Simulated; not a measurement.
# Li_i (8-fold void) (+1) in a 54-atom cell of LiF (Fm-3m), part 2 of 2

One charge state (+1) of a self-interstitial in LiF (Fm-3m), run in a cell of 54 host atoms with 1 Li put in.

Plane-wave PAW DFT, PBEsol and HSE06; relaxation and single points of a defect supercell at fixed charge in a uniform background.

So far: Set-up; Relaxation, PBEsol.

## (3) Relaxing the atoms, HSE06

Level of this step: plane-wave PAW DFT, HSE06; relaxation of all atoms of a supercell at fixed charge in a uniform background; PAW set soft_1.

A change of functional changes the forces, most of all where a carrier localises, so the structure is relaxed again under HSE06.

The sampling is now the zone centre alone.

Contents of qp1.hrelax/input.yaml:

```yaml
crystal:
  checkpoint: "../qp1.relax.run"
  host: checkpoint
total_charge: 1
basis:
  ecutwfc: 420
  xc_grid: 2
hamiltonian:
  xc: hse06
  pseudopotentials: { kind: paw, paw: { folder: soft_1 } }
kpoints:
  mp_grid: { grid: [1, 1, 1] }
scf:
  occupations: { method: fixed }
  max_iter: 80
output:
  forces: true
  charged_corrections:
    epsilon: 2.09
    static_epsilon: 9.46
    defect_position: [0.083333, 0.75, 0.75]
relax:
  f_tol: 0.03
  max_steps: 40
  escape_saddle: false
checkpoint:
  read: "../qp1.relax.run"
  write: "../qp1.hrelax.run"
  compress: false
  write_wavefunctions: true
  write_every: 100000
```

Run with:

```
$ dft run input.yaml --threads 8 --pin off --max-ram 18841MiB --backend cpu --events-out ev --progress --plain --runs-dir out
```

Numbers of over 12 decimals in the logs are rounded to 6 here.

Output:

```text
[...]
Warning: checkpoint.read: hamiltonian.xc differs: saved pbesol, current hse06; the SCF iterates under this deck's functional from the saved state
crystal.checkpoint: the structure is that of <dir>, a `relax` run, at its step 6: its result, under pbesol at a charge of 1 e; 55 atoms read, 0 with a starting moment; this deck's functional is hse06; crystal.structure_sha256 for this input is
exact exchange: scf.exx.singularity resolves to wigner_seitz, which cuts the screened interaction at the faces of the exchange supercell's Wigner-Seitz cell, so that each pair interacts once, at the shortest of its separations (the periodic images that this [...]
[...]
davidson cushion auto → on  (no smearing: the cushion is to keep the highest requested band from converging to the state above it; pin scf.eigensolver.cushion to override)
Crystal: 55 atoms, lattice volume = 434.138 Å³
Basis set: ecut = 420 eV, 8441 PW (Γ), exchange–correlation on 120×120×120 points (8 copies of the dense FFT grid, shifted against one another)
Bands: 191, of which v1, the nominal top of the filled ones, is band 136 counted from 1 (135 counted from 0)
Symmetry: 1 space group operations
[...]
k-points: 1
[...]
iter 1 solved again at ethr=2.23e-4 eV; its pass at ethr=1.00e-1 eV (dr2=6.06e-1 eV) is discarded
[...]
SCF iter   6: F=-27645.957498 eV  HF=-27645.957498 eV  |F-HF|=2.19e-7  |Δ(HF+E_count)|=   3.81e-6  Δρ=7.23e-6  dr2=7.30e-8  ethr=7.40e-9  ⟨swp⟩=2.0  Hψ=942  notcnv=0
SCF 1 converged in 6 iterations: F = -27645.957498 eV  dr2 = 7.30e-8
[...]
Exchange kernel: α = 0.2500, screened, ω = 0.2079 Å⁻¹, Wigner–Seitz truncation, v(0) = 756.1773 eV·Å³, q-mesh 1×1×1, nearest image of the exchange supercell L = 8.50 Å, pair-density grid 36×36×36, without the augmentation charges, whose exchange is taken in [...]
Frozen-core exchange: fock
[...]
SCF iter   7: F=-27644.865922 eV  HF=-27644.865984 eV  |F-HF|=6.19e-5  |Δ(HF+E_count)|=   7.31e-5  Δρ=2.46e-5  dr2=5.49e-6  ethr=6.28e-9  ⟨swp⟩=4.0  Hψ=655  notcnv=0
SCF 2 stopped early in 7 iterations: F = -27644.865922 eV  dr2 = 5.49e-6
  Residual-converged pass: ⟨swp⟩=3.0  Hψ=373  notcnv=0  max |occ|·‖R‖ = 5.9e-6 eV (tolerance 6.7e-6 eV)  dr2=5.49e-6  dr2_onsite=1.23e-7  max |Δocc| = 0.0e0
hybrid outer 1: dexx = +6.281e-2 eV, tail = 1.18e-4 eV
SCF iter   1: F=—  HF=-27644.867721 eV  |F-HF|=—  |Δ(HF+E_count)|=         —  Δρ=5.16e-5  dr2=7.97e-6  ethr=2.17e-7  ⟨swp⟩=3.0  Hψ=500  notcnv=0
[...]
SCF iter   4: F=-27644.867721 eV  HF=-27644.867721 eV  |F-HF|=2.09e-9  |Δ(HF+E_count)|=   6.86e-9  Δρ=9.12e-7  dr2=1.34e-9  ethr=3.81e-11  ⟨swp⟩=3.0  Hψ=549  notcnv=0
SCF 3 converged in 4 iterations: F = -27644.867721 eV  dr2 = 1.34e-9
[...]
hybrid outer 2: dexx = +1.223e-6 eV, tail = 3.25e-8 eV, Δε = 4.87e-4 eV (about 8.37e-6 eV left of the loop's levels), ΔF = 1.02e-3 eV/Å (tail 1.88e-4)
relax step   1: F+E_penalty+E_count = -27644.86772100 eV  Δ(F+E_penalty+E_count) = +0.000e0 eV  max|allowed force component| = 3.319e-2 eV/Å  Δτ_max = 0.0000 Å  (17 SCF iters, accepted)
[...]
SCF iter   6: F=-27644.868360 eV  HF=-27644.868360 eV  |F-HF|=6.04e-9  |Δ(HF+E_count)|=   3.31e-7  Δρ=4.13e-6  dr2=7.79e-8  ethr=4.88e-10  ⟨swp⟩=4.0  Hψ=548  notcnv=0
SCF 4 converged in 6 iterations: F = -27644.868360 eV  dr2 = 7.79e-8
[...]
hybrid outer 1: dexx = +1.562e-3 eV, tail = 2.19e-6 eV
SCF iter   1: F=—  HF=-27644.868308 eV  |F-HF|=—  |Δ(HF+E_count)|=         —  Δρ=6.42e-6  dr2=2.41e-7  ethr=4.02e-9  ⟨swp⟩=3.0  Hψ=488  notcnv=0
SCF iter   2: F=-27644.868308 eV  HF=-27644.868308 eV  |F-HF|=1.01e-9  |Δ(HF+E_count)|=   8.41e-8  Δρ=1.99e-6  dr2=9.10e-9  ethr=8.16e-11  ⟨swp⟩=4.0  Hψ=558  notcnv=0
SCF 5 converged in 2 iterations: F = -27644.868308 eV  dr2 = 9.10e-9
[...]
relax step   2: F+E_penalty+E_count = -27644.86830781 eV  Δ(F+E_penalty+E_count) = -5.868e-4 eV  max|allowed force component| = 2.069e-2 eV/Å  Δτ_max = 0.0011 Å  (8 SCF iters, accepted)
hybrid SCF converged: 2 outer / 8 inner (+0 warm-up), last move |dexx| = 3.17e-8 eV, tail = 1.93e-8 eV
Stability not checked: this state was not tested for a lower state beside it, because the functional holds exact exchange (a hybrid, or Hartree-Fock), whose exchange loop this test does not read (fock_operator; see scf.lower_state_search)
Free energy (F): -27644.868308 eV
[...]
Internal energy: -27644.868308 eV  (E = F + TS)
E sigma→0 (E₀):  -27644.868308 eV
Fermi energy:    -0.483407 eV
[...]
--- Forces (eV/Å), atoms counted from 1 ---
  atom   1  Li     0.00478228     0.00321946     0.00368470
  atom   2  F      0.00235293     0.00003941     0.00003522
  [... 2 atoms left out ...]
  atom   5  Li     0.01501028    -0.01900746     0.01523955
  [... 6 atoms left out ...]
  atom  12  F      0.00508093    -0.01008699     0.00479535
  atom  13  Li     0.01520033     0.01508450    -0.01923373
  [... 2 atoms left out ...]
  atom  16  F      0.00436031     0.00595434    -0.00945164
  atom  17  Li    -0.01213041    -0.01213142    -0.01204204
  atom  18  F     -0.01591227    -0.01535453    -0.01453028
  [... 9 atoms left out ...]
  atom  28  F      0.02061456     0.00542364     0.00524209
  [... 6 atoms left out ...]
  atom  35  Li    -0.01891280     0.01494240     0.01522285
  [... 18 atoms left out ...]
  atom  54  F     -0.01205659     0.00807851     0.00773021
  atom  55  Li     0.01328942     0.00993390     0.01083458
  max |Σ_I F_I| component: 1.07e-4 eV/Å
--- Charged-cell corrections in eV (Makov–Payne, q = +1.000 e, ε = 9.460) ---
[...]
E_corr1          = +0.290309  (monopole, q²α_M/2εL)
[...]
--- Band table (eV) ---
[...]
guard bands above this table: 18 of the run's 191 bands. The solve was not asked for them (output.publish_guard_bands: true or output.eigenvalues: true publishes all)
--- Relaxed structure (2 steps of the walk, 2 accepted, 0 SCFs on fresh bases) ---
  F+E_penalty+E_count = -27644.86830781 eV   max|allowed force component| = 2.069e-2 eV/Å
  atoms:
    - { symbol: Li, position: [-0.001338, 0.002410, 0.003061] }
    - { symbol: F, position: [0.165525, 0.167218, 0.167843] }
    [... 2 atoms left out ...]
    - { symbol: Li, position: [-0.018155, 0.052911, 0.649891] }
    [... 6 atoms left out ...]
    - { symbol: F, position: [0.165848, 0.500676, 0.833932] }
    - { symbol: Li, position: [-0.018138, 0.649298, 0.053559] }
    [... 2 atoms left out ...]
    - { symbol: F, position: [0.165710, 0.833358, 0.501344] }
    - { symbol: Li, position: [-0.018578, 0.648912, 0.649484] }
    - { symbol: F, position: [0.165544, 0.833095, 0.833814] }
    [... 9 atoms left out ...]
    - { symbol: F, position: [0.501793, 0.498882, 0.499478] }
    [... 6 atoms left out ...]
    - { symbol: Li, position: [0.385369, 0.649285, 0.649964] }
    [... 18 atoms left out ...]
    - { symbol: F, position: [0.833027, 0.833354, 0.833960] }
    - { symbol: Li, position: [0.082281, 0.749857, 0.750539] }
```

Wall time 21 s (8 threads of Arm Neoverse V2, shared host); peak memory 0.99 GiB.

No atom moved by 0.005 Å in the relaxation.

The largest force component ends at 0.0207 eV/Å, within the tolerance of 0.03 eV/Å. The energy fell by 0.00 eV.

Neighbours of Li55 at the end:

| atom | distance (Å) |
| --- | --- |
| F12 | 1.729 |
| F16 | 1.729 |
| F54 | 1.730 |
| F18 | 1.733 |
| Li17 | 2.102 |
| Li13 | 2.103 |
| Li5 | 2.103 |
| Li35 | 2.103 |

## (4) Single point on the relaxed structure

This run also reports how far each state near the gap is spread.

Contents of qp1.hyb/input.yaml:

```yaml
crystal:
  checkpoint: "../qp1.hrelax.run"
  host: checkpoint
total_charge: 1
basis:
  ecutwfc: 420
  xc_grid: 2
hamiltonian:
  xc: hse06
  pseudopotentials: { kind: paw, paw: { folder: soft_1 } }
kpoints:
  mp_grid: { grid: [1, 1, 1] }
scf:
  occupations: { method: fixed }
  max_iter: 80
output:
  forces: true
  charged_corrections:
    epsilon: 2.09
    static_epsilon: 9.46
    defect_position: [0.083333, 0.75, 0.75]
  eigenvalues: true
  eigenstates: { localisation: true }
  populations: true
checkpoint:
  read: "../qp1.hrelax.run"
  write: "../qp1.hyb.run"
  compress: false
  write_wavefunctions: false
  write_every: 100000
```

Output:

```text
[...]
Crystal: 55 atoms, lattice volume = 434.138 Å³
Basis set: ecut = 420 eV, 8441 PW (Γ), exchange–correlation on 120×120×120 points (8 copies of the dense FFT grid, shifted against one another)
Bands: 191, of which v1, the nominal top of the filled ones, is band 136 counted from 1 (135 counted from 0)
Symmetry: 1 space group operations
[...]
k-points: 1
[...]
Stability of the state it starts from, as read at its close in the unpolarized treatment: not read, because the functional holds exact exchange (a hybrid, or Hartree-Fock), whose exchange loop this test does not read (fock_operator)
[...]
Frozen-core exchange: fock
[...]
SCF iter   2: F=-27644.868308 eV  HF=-27644.868308 eV  |F-HF|=1.89e-10  |Δ(HF+E_count)|=   1.70e-9  Δρ=9.17e-7  dr2=1.02e-9  ethr=4.56e-12 (applied; sched 2.53e-12)  ⟨swp⟩=3.0  Hψ=467  notcnv=0
SCF 1 converged in 2 iterations: F = -27644.868308 eV  dr2 = 1.02e-9
[...]
atom  35  Li    -0.01891759     0.01494439     0.01522567
  [... 18 atoms left out ...]
  atom  54  F     -0.01174949     0.00789480     0.00755870
  atom  55  Li     0.01329332     0.00993830     0.01084013
  max |Σ_I F_I| component: 2.03e-5 eV/Å
--- Charged-cell corrections in eV (Makov–Payne, q = +1.000 e, ε = 2.090 of the electrons, 9.460 with the ions) ---
[...]
E_corr1          = +1.314032  (monopole, q²α_M/2εL)
  F Makov-Payne    = n/a  (the rows are of the electrons' constant alone; dft place-levels tells what screens the charge)
[...]
--- Band table (eV) ---
[...]
--- Löwdin populations: 55 sites ---
  site symbol       q [e]
     0     Li      2.2051
     1      F      7.7401
  [... 2 atoms left out ...]
     4     Li      2.2001
  [... 6 atoms left out ...]
    11      F      7.7327
    12     Li      2.2001
  [... 2 atoms left out ...]
    15      F      7.7327
    16     Li      2.2000
    17      F      7.7325
  [... 9 atoms left out ...]
    27      F      7.7404
  [... 6 atoms left out ...]
    34     Li      2.2001
  [... 18 atoms left out ...]
    53      F      7.7327
    54     Li      2.2000
  spilling = 0.004871 (of n_electrons = 272.000000)
[key lines of the parts left out:]
Free energy (F): -27644.868308 eV
Fermi energy:    -0.483396 eV
```

The job ended after 9.7 s (8 threads; peak memory 0.99 GiB; 65 s of CPU time).

From eigenstates.tsv, first k-point; energies on the run's zero. The participation number counts the atoms that a state is spread over, of 55; bands count from 0.

| spin | band | energy (eV) | occupation | participation | largest share on | share |
| --- | --- | --- | --- | --- | --- | --- |
| both | 130 | -0.642 | 2.00 | 8.1 | F46 | 0.30 |
| both | 131 | -0.642 | 2.00 | 8.4 | F46 | 0.30 |
| both | 132 | -0.642 | 2.00 | 8.2 | F46 | 0.30 |
| both | 133 | -0.483 | 2.00 | 16.8 | F22 | 0.13 |
| both | 134 | -0.483 | 2.00 | 16.9 | F26 | 0.12 |
| both | 135 | -0.483 | 2.00 | 16.3 | F38 | 0.14 |
| both | 136 | 11.035 | 0.00 | 50.0 | F12 | 0.03 |
| both | 137 | 12.495 | 0.00 | 39.2 | F20 | 0.04 |
| both | 138 | 12.576 | 0.00 | 39.3 | F18 | 0.07 |
| both | 139 | 12.579 | 0.00 | 39.7 | F16 | 0.06 |
| both | 140 | 12.579 | 0.00 | 39.8 | F12 | 0.06 |

Under HSE06 at the zone centre alone, the highest filled state is spread over 16 of 55 atoms, and the lowest empty one, 11.52 eV above it, is spread over 50 of 55 atoms.

Löwdin populations of the atoms near the centre, and their excess over far atoms of the same element, which can also hold differences between inequivalent host sites (the log counts sites from 0):

| atom | distance from the centre (Å) | electrons | excess |
| --- | --- | --- | --- |
| Li55 | 0.01 | 2.200 | -0.005 |
| F16 | 1.73 | 7.733 | -0.007 |
| F18 | 1.73 | 7.733 | -0.008 |
| F12 | 1.73 | 7.733 | -0.007 |
| F54 | 1.74 | 7.733 | -0.007 |
| Li35 | 2.10 | 2.200 | -0.005 |
| Li5 | 2.10 | 2.200 | -0.005 |
| Li17 | 2.11 | 2.200 | -0.005 |

## (5) Single point

The energy is taken again at one point at (¼, ¼, ¼), on the same structure.

The sampling is now one point at (¼, ¼, ¼).

qp1.hybq/input.yaml, as its differences from qp1.hyb/input.yaml of step 4:

```diff
@@ -11,3 +11,3 @@
 kpoints:
-  mp_grid: { grid: [1, 1, 1] }
+  mp_grid: { grid: [1, 1, 1], shift: [0.25, 0.25, 0.25] }
 scf:
@@ -22,7 +22,5 @@
   eigenvalues: true
-  eigenstates: { localisation: true }
-  populations: true
 checkpoint:
   read: "../qp1.hrelax.run"
-  write: "../qp1.hyb.run"
+  write: "../qp1.hybq.run"
   compress: false
```

Output:

```text
[...]
Warning: kpoints.mp_grid.shift: disabling space-group detection — at a shift other than 0 and half a step a hybrid functional's run that is held to the crystal's symmetry can end above its lowest state, and by default nothing tells of it, so the full k-mesh [...]
[...]
Crystal: 55 atoms, lattice volume = 434.138 Å³
Basis set: ecut = 420 eV, 8441 PW (Γ), exchange–correlation on 120×120×120 points (8 copies of the dense FFT grid, shifted against one another)
Bands: 191, of which v1, the nominal top of the filled ones, is band 136 counted from 1 (135 counted from 0)
Symmetry: 1 space group operations
k-points: 1
[...]
SCF iter   3: F=-27646.230591 eV  HF=-27646.232788 eV  |F-HF|=2.20e-3  |Δ(HF+E_count)|=   1.18e-2  Δρ=1.95e-3  dr2=8.29e-3  ethr=1.59e-5  ⟨swp⟩=3.0  Hψ=525  notcnv=0
SCF 1 stopped early in 3 iterations: F = -27646.230591 eV  dr2 = 8.29e-3
[...]
Frozen-core exchange: fock
[...]
E sigma→0 (E₀):  -27645.099549 eV
Fermi energy:    -0.511113 eV
[...]
--- Forces (eV/Å), atoms counted from 1 ---
  atom   1  Li     0.00380421     0.00315301     0.00361864
  atom   2  F      0.00159303     0.00013256     0.00008482
  [... 2 atoms left out ...]
  atom   5  Li     0.01291313    -0.01335911     0.01312468
  [... 6 atoms left out ...]
  atom  12  F      0.00422084    -0.00509504     0.00392178
  atom  13  Li     0.01310021     0.01297506    -0.01358133
  [... 2 atoms left out ...]
  atom  16  F      0.00348970     0.00506688    -0.00447383
  atom  17  Li    -0.01309306    -0.01310028    -0.01301656
  atom  18  F     -0.00887320    -0.00835010    -0.00751341
  [... 9 atoms left out ...]
  atom  28  F      0.01665804     0.00560694     0.00544649
  [... 6 atoms left out ...]
  atom  35  Li    -0.01326639     0.01283095     0.01312029
  [... 18 atoms left out ...]
  atom  54  F     -0.00707113     0.00717765     0.00683136
  atom  55  Li     0.00552189     0.00217054     0.00305935
  max |Σ_I F_I| component: 2.65e-5 eV/Å
[...]
E_corr1          = +1.314032  (monopole, q²α_M/2εL)
[...]
--- Band table (eV) ---
[...]
[key lines of the parts left out:]
Free energy (F): -27645.099549 eV
```

Elapsed: 27 s, on 8 threads; peak memory 1.2 GiB; 3.3 min of CPU time.

Under HSE06 at one point at (¼, ¼, ¼) the largest force component on this structure is 0.02 eV/Å. Filled and empty levels lie 11.75 eV apart.

From the caveats of place-levels on the HSE06 run of this state at one point at (¼, ¼, ¼), each cut to its opening words:

- charge +1: how wide its charge is, is not read beside other atoms or cores, and a band state would take no correction
- charge +1: its alignment with the host at atomic sites is doubtful: the mean over the far sites moves by -0.0535 eV from their farther parts to their nearer, more than [...]
- charge +1: its displacements don't fall off away from the defect: farther atoms stand 0.013 Å off the host's places

## (6) What came out

```json
{
 "charge": "+1",
 "total moment": "none, the run has no spin polarisation",
 "energy gained in the first finished relaxation of this state as set up": "2.64 eV, from the start as set up",
 "largest displacement from the places given at the start (HSE06)": "0.38 Å, counted against the far atoms",
 "neighbours of Li55 (HSE06)": "F 1.73, F 1.73, F 1.73, F 1.73, Li 2.10, Li 2.10, Li 2.10, Li 2.10 Å",
 "correction by place-levels, image charge and alignment (HSE06)": "0.46 eV",
 "highest filled state at the first k-point": "spread over 16 of 55 atoms",
 "lowest empty state at the first k-point": "11.52 eV above it, spread over 50 of 55 atoms"
}
```

In words: At charge +1 the cell relaxes by 2.64 eV from its start (a figure that depends in part on that start) in its first finished relaxation; after the last one (HSE06) atoms stand up to 0.38 Å from the places given at the start; at the first k-point the highest filled state is spread over 16 of 55 atoms and the lowest empty one lies 11.52 eV above it. place-levels (HSE06) holds charge +1 at 0 μB, and puts (+1/0) at 11.08 eV (no change of the lowest state) above the valence top, with a gap of 11.55 eV. The energy fell by 2.643 eV from the randomly displaced start; against the sites as typed, Li17 ends farthest off, by 0.37 Å, once the mean shift is taken out. Keep in mind: one k-point off the zone centre stands for the whole zone; the images are only 8.5 Å apart.

[Logs are printed without paths, hosts, clocks, repeated set-up lines and the standing remarks that a program may print on its own settings, such as how far it seeks lower states.]

[Hosts, paths, dates, database ids (printed as entryN), source tags and the programs' standing remarks are cut or masked in the printed files.]

[A defect's name tells the site on which it was built; relaxed atoms can leave that site.]

[For some hosts the program warned that the k-mesh of the response run may be too coarse for force constants and the static dielectric constant; such warnings are not shown here.]
